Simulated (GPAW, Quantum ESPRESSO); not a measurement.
The Ti L₃ edge of atom 1 in TiS (P-6m2), with 6 S at 2.48 Å (trigonal prismatic, site symmetry -6m2), was computed in 2 ways: excited-electron core hole (neutral cell) and no core hole. Program and functional: Quantum ESPRESSO XSpectra, LDA, Lorentzian half width 0.3 eV up to 4 eV, rising linearly to 2.5 eV at 25 eV; cells of 2 and 12 atoms (the run without a hole in the smaller).

Each run is counted from its own lowest empty level or Fermi level and scaled to a mean of 1 over its first 20 eV.

| E (eV) | run 1 | run 2 |
| --- | --- | --- |
| -2.0 | 0.09 | 0.17 |
| -1.5 | 0.13 | 0.25 |
| -1.0 | 0.18 | 0.42 |
| -0.5 | 0.31 | 0.90 |
| 0.0 | 0.74 | 3.07 |
| 0.5 | 1.64 | 5.20 |
| 1.0 | 2.57 | 5.84 |
| 1.5 | 3.59 | 4.91 |
| 2.0 | 5.05 | 3.12 |
| 2.5 | 4.70 | 1.93 |
| 3.0 | 3.03 | 1.37 |
| 3.5 | 2.33 | 0.98 |
| 4.0 | 1.48 | 0.53 |
| 4.5 | 0.81 | 0.44 |
| 5.0 | 0.64 | 0.44 |
| 5.5 | 0.60 | 0.49 |
| 6.0 | 0.62 | 0.52 |
| 6.5 | 0.66 | 0.58 |
| 7.0 | 0.71 | 0.63 |
| 7.5 | 0.75 | 0.63 |
| 8.0 | 0.71 | 0.57 |
| 8.5 | 0.64 | 0.54 |
| 9.0 | 0.62 | 0.55 |
| 9.5 | 0.63 | 0.53 |
| 10.0 | 0.58 | 0.49 |
| 10.5 | 0.53 | 0.45 |
| 11.0 | 0.48 | 0.43 |
| 11.5 | 0.45 | 0.41 |
| 12.0 | 0.43 | 0.40 |
| 12.5 | 0.42 | 0.40 |
| 13.0 | 0.41 | 0.40 |
| 13.5 | 0.40 | 0.39 |
| 14.0 | 0.38 | 0.37 |
| 14.5 | 0.36 | 0.36 |
| 15.0 | 0.34 | 0.35 |
| 15.5 | 0.32 | 0.35 |
| 16.0 | 0.32 | 0.35 |
| 16.5 | 0.31 | 0.36 |
| 17.0 | 0.31 | 0.37 |
| 17.5 | 0.32 | 0.38 |
| 18.0 | 0.32 | 0.40 |
| 18.5 | 0.33 | 0.41 |
| 19.0 | 0.33 | 0.42 |
| 19.5 | 0.33 | 0.43 |
| 20.0 | 0.33 | 0.43 |
| 20.5 | 0.32 | 0.43 |
| 21.0 | 0.32 | 0.42 |
| 21.5 | 0.31 | 0.42 |
| 22.0 | 0.30 | 0.42 |
| 22.5 | 0.29 | 0.42 |
| 23.0 | 0.29 | 0.42 |
| 23.5 | 0.28 | 0.42 |
| 24.0 | 0.27 | 0.43 |
| 24.5 | 0.27 | 0.43 |
| 25.0 | 0.27 | 0.44 |
| 25.5 | 0.26 | 0.44 |
| 26.0 | 0.26 | 0.45 |
| 26.5 | 0.26 | 0.46 |
| 27.0 | 0.26 | 0.47 |
| 27.5 | 0.26 | 0.48 |
| 28.0 | 0.26 | 0.49 |
| 28.5 | 0.26 | 0.49 |
| 29.0 | 0.25 | 0.49 |
| 29.5 | 0.24 | 0.49 |
| 30.0 | 0.24 | 0.48 |
| 30.5 | 0.23 | 0.48 |
| 31.0 | 0.22 | 0.48 |
| 31.5 | 0.22 | 0.48 |
| 32.0 | 0.21 | 0.48 |

Which run is which?

Run 1: no core hole (area from −2 to 6 eV 14.0, main maxima 2.3 eV (5.36) and 7.5 eV (0.75)). Run 2: excited-electron core hole (neutral cell) (area from −2 to 6 eV 15.1, main maxima 0.9 eV (5.85) and 7.2 eV (0.64)). With each curve scaled to its own mean, the area from −2 to 6 eV with the hole is 15.1 against 14.0, and the centre of weight from −1 to 20 eV moves by -0.6 eV (first and strongest maxima below 20 eV: 2.3 eV (5.36) and 7.5 eV (0.75) without the hole, 0.9 eV (5.85) and 7.2 eV (0.64) with it); the shape changes all the same, by 71 % r.m.s.

Wall times in the study that this comes from, which may hold more runs than are used here (LDA, TiS, cutoff 40 Ry), on shared hosts:

| program | run | atoms | k-mesh | core hole | hardware | wall time |
| --- | --- | --- | --- | --- | --- | --- |
| Quantum ESPRESSO's pw.x | SCF | 2 | 9×9×8 | – | 4 MPI ranks of Arm Neoverse V2 | 2.3 s |
| Quantum ESPRESSO's xspectra.x | a stored spectrum broadened anew | 2 | 10×10×9 | – | 1 thread of Arm Neoverse V2 | 45 s |
| Quantum ESPRESSO's pw.x | SCF | 12 | 5×5×4 | XCH | 4 MPI ranks of Arm Neoverse V2 | 48 s |
| Quantum ESPRESSO's xspectra.x | a stored spectrum broadened anew | 12 | 6×6×5 | XCH | 1 thread of Arm Neoverse V2 | 13 s |

Each time is that of one step. Some steps read the files of earlier runs, which need not all be listed here.

[Hosts, paths, dates, database ids (printed as entryN), source tags and the programs' standing remarks are cut or masked in the printed files.]

[Lists of maxima count a maximum above −3 eV only where it reaches 4 % of the highest in the window and stands out from its surroundings by 2 % of it (1.5 % where it reaches 55 %); shoulders and weaker maxima are passed over, and of the rest the first, up to two pre-edge ones and the few strongest are named.]

[This study's Quantum ESPRESSO runs used version 7.5.]
